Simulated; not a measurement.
# Angle-resolved view of monolayer NbSeS

Aim: the bands that angle-resolved photoemission would see on monolayer NbSeS, and the vacuum level.

Program: an electronic-structure code. Level of theory: DFT, LDA, plane-wave PAW, default files, scalar-relativistic. Results are calculated unless marked as measured.

**1. The structure**

Symmetry: P-3m1, No. 164, trigonal system. The conventional cell has a = 3.436 Å, b = 3.436 Å, c = 12.949 Å, α = 90.00°, β = 90.00°, γ = 120.00°. Nearest to Nb lie 3 S at 2.49 Å and 3 Se at 2.63 Å. Nearest to Se lie 3 Nb at 2.63 Å. S has 3 Nb at 2.49 Å nearest. Farther neighbours and most contacts between anions are not listed.

Coordinates:

```cif
data_structure
_symmetry_space_group_name_H-M 'P-3m1'
_symmetry_Int_Tables_number 164
_cell_length_a 3.4362
_cell_length_b 3.4362
_cell_length_c 12.9486
_cell_angle_alpha 90.000
_cell_angle_beta 90.000
_cell_angle_gamma 120.000
_cell_volume 132.40
loop_
_atom_site_label
_atom_site_type_symbol
_atom_site_symmetry_multiplicity
_atom_site_Wyckoff_symbol
_atom_site_fract_x
_atom_site_fract_y
_atom_site_fract_z
_atom_site_occupancy
Nb1 Nb 2 c 0.00000 0.00000 0.73809 1
Se1 Se 2 d 0.66667 0.33333 0.12908 1
S1 S 2 d 0.33333 0.66667 0.62157 1
```

**2. The crystal that the slab is cut from**

The crystal itself, as given and without relaxation, is the reference for what the surface changes.

input.yaml

```yaml
crystal:
  lattice:
    - [3.4361570108, 0.0, 0.0]
    - [-1.7180785054, 2.9757992628, 0.0]
    - [0.0, 0.0, 12.94862171]
  atoms:
    - { symbol: Nb, position: [0.0, 0.0, 0.73809253] }
    - { symbol: Nb, position: [0.0, 0.0, 0.26190747] }
    - { symbol: Se, position: [0.6666666667, 0.3333333333, 0.12907802] }
    - { symbol: Se, position: [0.3333333333, 0.6666666667, 0.87092198] }
    - { symbol: S, position: [0.3333333333, 0.6666666667, 0.62156845] }
    - { symbol: S, position: [0.6666666667, 0.3333333333, 0.37843155] }
kpoints:
  mp_grid: { grid: [12, 12, 4] }
scf:
  occupations: { method: fermi_dirac, width: 0.05 }
  n_extra_bands: 12
hamiltonian:
  xc: lda
  pseudopotentials: { kind: paw }
output:
  forces: true
  stress: true
  efg: { contact_densities: true }
  dos:
    projected: true
    de: 0.05
    e_range: [-30, 12]
    nscf_kmesh: { grid: [18, 18, 6] }
```

The run is started by

```sh
$ dft run input.yaml --threads 2 --pin off --max-ram 4096MiB --backend cpu --events-out ev --progress --plain --runs-dir out
```

Numbers of over 12 decimals in the logs are rounded to 6 here.

Log:

```text
scf.n_extra_bands = 12 over 35 filled bands (N_el = 70.0): the run solves 47 bands
Nb: output.efg is read without spin–orbit coupling, which moves field gradients at and beside such atoms by some per cent and up to a factor of two; PAW files take it under magnetization.noncollinear and magnetization.spin_orbit
Engine: dft, x86_64-unknown-linux-gnu
Pseudopotentials: kind: paw
Pseudopotential: Nb, paw, valence charge 13, recommended cutoff 420 eV (normal), Nb.paw
Pseudopotential: Se, paw, valence charge 16, recommended cutoff 420 eV (normal), Se.paw
Pseudopotential: S, paw, valence charge 6, recommended cutoff 420 eV (normal), S.paw
Functional definition: SPW92
  exchange = slater_x
  correlation = pw_c
Crystal: 6 atoms, lattice volume = 132.404 Å³
Basis set: ecut = 420 eV, 2575 PW (Γ)
Bands: 47, of which v1, the nominal top of the filled ones, is band 35 counted from 1 (34 counted from 0)
Symmetry: 12 space group operations
Space group: P-3m1 (ITA 164), of the structure as read, at distance tolerance 5.1e-5 Å
k-points: 69 of 576
Non-local potential: Nb, projectors of the file, l = 0: 3, l = 1: 2, l = 2: 2, l = 3: 1
Non-local potential: Se, projectors of the file, l = 0: 2, l = 1: 2, l = 2: 3, l = 3: 1
Non-local potential: S, projectors of the file, l = 0: 2, l = 1: 2, l = 2: 2
PAW form: soft (Blöchl's): semilocal exchange-correlation on the pseudo side does not see the compensation charge
PAW frozen core: Nb, regenerated for the run's functional, and the local potential with it (the file was generated under x = pbe(κ = 0.804, μ = 0.219515), c = pbe(β = 0.066725))
PAW frozen core: Se, regenerated for the run's functional, and the local potential with it (the file was generated under x = pbe(κ = 0.804, μ = 0.219515), c = pbe(β = 0.066725))
PAW frozen core: S, regenerated for the run's functional, and the local potential with it (the file was generated under x = pbe(κ = 0.804, μ = 0.219515), c = pbe(β = 0.066725))
PAW one-centre angular grid: Nb, 590 points (default); XC on 64 Gauss nodes
PAW one-centre angular grid: Se, 590 points (default); XC on 64 Gauss nodes
PAW one-centre angular grid: S, 110 points (default); XC on 64 Gauss nodes
Initial density: superposition of atomic densities (neutral atoms: chi_scale 0, normalization atom), corrected by the library's trained network
Initial wavefunctions: pseudopotential atomic-orbital guess
Functional: x = slater, c = lda
SCF iter   1: F=—  HF=-21396.666662 eV  |F-HF|=—  |Δ(HF+E_count)|=         —  Δρ=9.64e-3  dr2=8.29e-1  ethr=1.77e-3  ⟨swp⟩=5.9  Hψ=13316  notcnv=0  defer=89
preconditioner: auto → LDOS  [metal: Δε(μ)=0.004 eV  Ē_g=8.813 eV  σ=0.050 eV  W_gap=0.02  n_scr=40 (ndim 8)  ℏωp=18.8 eV  f_vac=0.053  D(μ)=6.23/eV (n_scr^D=66)  β→1.0]
SCF iter   2: F=—  HF=-21396.623393 eV  |F-HF|=—  |Δ(HF+E_count)|=   4.33e-2  Δρ=5.36e-3  dr2=1.25e-1  ethr=1.18e-3  ⟨swp⟩=2.0  Hψ=4372  notcnv=0  defer=190
SCF iter   3: F=—  HF=-21396.606359 eV  |F-HF|=—  |Δ(HF+E_count)|=   1.70e-2  Δρ=2.30e-3  dr2=3.66e-2  ethr=1.79e-4  ⟨swp⟩=2.0  Hψ=4583  notcnv=0  defer=190
SCF iter   4: F=—  HF=-21396.602338 eV  |F-HF|=—  |Δ(HF+E_count)|=   4.02e-3  Δρ=8.18e-4  dr2=4.66e-3  ethr=5.23e-5  ⟨swp⟩=2.0  Hψ=4186  notcnv=0  defer=190
SCF iter   5: F=—  HF=-21396.601981 eV  |F-HF|=—  |Δ(HF+E_count)|=   3.57e-4  Δρ=2.59e-4  dr2=2.60e-4  ethr=6.66e-6  ⟨swp⟩=1.0  Hψ=3053  notcnv=0  defer=190
SCF iter   6: F=—  HF=-21396.601950 eV  |F-HF|=—  |Δ(HF+E_count)|=   3.10e-5  Δρ=7.01e-5  dr2=1.09e-5  ethr=3.71e-7  ⟨swp⟩=2.1  Hψ=3958  notcnv=0  defer=190
SCF iter   7: F=—  HF=-21396.601948 eV  |F-HF|=—  |Δ(HF+E_count)|=   1.32e-6  Δρ=1.98e-5  dr2=5.58e-7  ethr=1.56e-8  ⟨swp⟩=2.5  Hψ=4933  notcnv=0  defer=190
SCF iter   8: F=-21396.601948 eV  HF=-21396.601948 eV  |F-HF|=2.06e-8  |Δ(HF+E_count)|=   4.69e-8  Δρ=7.63e-6  dr2=7.11e-8  ethr=1.43e-10  ⟨swp⟩=11.8  Hψ=14894  notcnv=0
SCF 1 converged in 8 iterations: F = -21396.601948 eV  dr2 = 7.11e-8
  greatest PAW one-centre occupation: 1.000 electrons in one spin orbital (limit 2), on the Se atom at site 3 (counted from 0), in its partial waves of l = 2
NSCF: frozen V_eff on 202 k-points
SCF converged after 8 iterations
Free energy (F): -21396.601948 eV
Harris-Foulkes:  -21396.601948 eV  (|F-HF|=2.06e-8)
Internal energy: -21396.553083 eV  (E = F + TS)
E sigma→0 (E₀):  -21396.577515 eV
Entropy (-TS):   -0.048866 eV (-8.144 meV/atom)
Fermi energy:    8.790923 eV
--- Per-component energies (eV) ---
  E_band       = -1084.199355
  E_kinetic    = 1236.675240
  E_local      = -9399.563523  (includes V_loc(G=0)·N_el)
  E_nonlocal   = -872.733352
  E_hartree    = 4275.859025
  E_xc         = -746.988224
  E_vxc        = -795.660861  (∫ρ·V_xc dr)
  E_paw        = -10720.885216  (= ΣΔE_a)
  E_vpaw       = 195.378114  (= ΣTr[D̂ρ^β])
  E_aug_tail   = -0.001183  (compensation charges beyond the density's cutoff)
  E_ewald      = -5174.508357
  E_core_change = 5.592508  (= ΣΔE_core)
  E_smearing   = -0.048866  (= −TS)
  E_closure    = -0.000000  (closes the sum)
  Σ components = -21396.601948   (vs F -21396.601948, Δ=0.00e0)
--- Forces (eV/Å), atoms counted from 1 ---
  atom   1  Nb    -0.00000000    -0.00000000    -0.14862421
  atom   2  Nb     0.00000000     0.00000000     0.14862421
  atom   3  Se     0.00000000     0.00000000     0.48072294
  atom   4  Se    -0.00000000    -0.00000000    -0.48072294
  atom   5  S      0.00000000    -0.00000000     0.57595532
  atom   6  S     -0.00000000     0.00000000    -0.57595532
  max |Σ_I F_I| component: 2.22e-16 eV/Å
--- Stress (GPa, compression-positive) ---
       -7.423289       0.000000      -0.000000
        0.000000      -7.423289       0.000000
       -0.000000       0.000000      -6.202784
  P = ⅓ Tr σ = -7.0165 GPa (-70.165 kbar)
--- PAW observables at the nuclei: V_zz in 10²¹ V/m², potentials from the cell's mean, atoms counted from 1 ---
  atom   1  Nb V_zz =    -6.914881   η = 0.0000   by run symmetry: allowed
            electrostatic potential = -6134.442644 V   contact ρ = 538567.817356 e/Å³
  atom   2  Nb V_zz =    -6.914881   η = 0.0000   by run symmetry: allowed
            electrostatic potential = -6134.442644 V   contact ρ = 538567.817356 e/Å³
  atom   3  Se V_zz =    -9.034810   η = 0.0000   by run symmetry: allowed
            electrostatic potential = -4711.411124 V   contact ρ = 261631.477495 e/Å³
  atom   4  Se V_zz =    -9.034810   η = 0.0000   by run symmetry: allowed
            electrostatic potential = -4711.411124 V   contact ρ = 261631.477495 e/Å³
  atom   5  S  V_zz =    -2.513907   η = 0.0000   by run symmetry: allowed
            electrostatic potential = -1635.446542 V   contact ρ = 19606.525141 e/Å³
  atom   6  S  V_zz =    -2.513907   η = 0.0000   by run symmetry: allowed
            electrostatic potential = -1635.446542 V   contact ρ = 19606.525141 e/Å³
--- Band table (eV; the first three rows and the last of 69) ---
  k-point 0: bands = [... 31 lower, 7.8484, 7.8484, 8.4944, 9.2751, 10.1275, 11.5836, 11.5836, 11.7208, ... 8 higher]
  k-point 1: bands = [... 31 lower, 7.8482, 7.8482, 8.1224, 9.5036, 10.0896, 11.5962, 11.5962, 11.6893, ... 8 higher]
  k-point 2: bands = [... 31 lower, 7.8314, 7.8480, 7.8480, 9.6866, 10.0301, 11.6214, 11.6214, 11.6502, ... 8 higher]
  k-point 68: bands = [... 31 lower, 6.3468, 7.1789, 7.1789, 9.2648, 9.2648, 10.6466, 10.6485, 12.0494, ... 8 higher]
```

It took 20 s on 2 threads of Intel Xeon 6975P-C (Granite Rapids), shared host; peak memory 0.86 GiB.

This step gave:

* free energy: -21396.6019 eV
* energy at zero smearing: -21396.5775 eV
* smearing term TS: 0.04887 eV
* Fermi energy: 8.791 eV
* symmetry operations: 12
* pressure: -7.016 GPa
* zero of energy: Fermi level
* share of occupied states in no projected shell: 0.0097 of the occupied states in the window
* DOS at the Fermi level: 6.219 states/eV/cell

The spectra weight each projected shell by its atomic cross section (Dirac–Hartree–Slater) and angular factor, for unpolarised light with the analyser at 60° from the beam. Broadening, on top of any smearing of the DOS itself: a Gaussian of 0.15 eV and a Lorentzian of 0.05 eV plus 0 times the binding energy (full widths), Fermi edge at 20 K. Curves are cut 10 eV under the photon energy, above any shell that the free atom's threshold puts out of reach, or at the lower edge of the window: 15.1 eV at 40.8 eV, 15.1 eV at 1486.7 eV, 15.1 eV at 8047.8 eV and 15.1 eV at 9251.7 eV. Dipole terms alone, which is rough above 3 keV; no background, satellites or final-state effects.

Share of each shell in the spectrum's area (%), by photon energy:

| shell | 40.8 eV | 1486.7 eV | 8047.8 eV | 9251.7 eV |
| --- | --- | --- | --- | --- |
| Nb 5s | 0.3 | 1.1 | 3.0 | 3.2 |
| Nb 4d | 71.9 | 24.9 | 5.4 | 4.5 |
| Se 4s | 2.3 | 19.1 | 46.0 | 48.5 |
| Se 4p | 10.2 | 27.9 | 23.0 | 21.7 |
| S 3s | 6.3 | 16.7 | 20.0 | 19.8 |
| S 3p | 9.0 | 10.2 | 2.5 | 2.2 |

Cross sections used, in Mb an electron:

| shell | 40.8 eV | 1486.7 eV | 8047.8 eV | 9251.7 eV |
| --- | --- | --- | --- | --- |
| Nb 5s | 0.027 | 2.0e-4 | 7.0e-6 | 5.1e-6 |
| Nb 4d | 1.1 | 6.5e-4 | 1.8e-6 | 1.1e-6 |
| Se 4s | 0.075 | 0.0011 | 3.3e-5 | 2.4e-5 |
| Se 4p | 0.14 | 6.9e-4 | 7.5e-6 | 4.9e-6 |
| S 3s | 0.21 | 9.8e-4 | 1.5e-5 | 1.0e-5 |
| S 3p | 0.14 | 2.5e-4 | 8.4e-7 | 5.0e-7 |

At the Fermi level the DOS is 6.22 states/eV a cell, and on the broadened curves Nb 4d holds 71 % of the total there.

(Part 1 of 3 ends here.)

[Logs are printed without paths, hosts, clocks, repeated set-up lines and the standing remarks that a program may print on its own settings, such as how far it seeks lower states.]

[Hosts, paths, dates, database ids (printed as entryN), source tags and the programs' standing remarks are cut or masked in the printed files.]

[Maps of the electrostatic potential energy from the program leave out the sawtooth potential of an applied field or a dipole correction, so their vacuum need not be flat; work functions include it.]
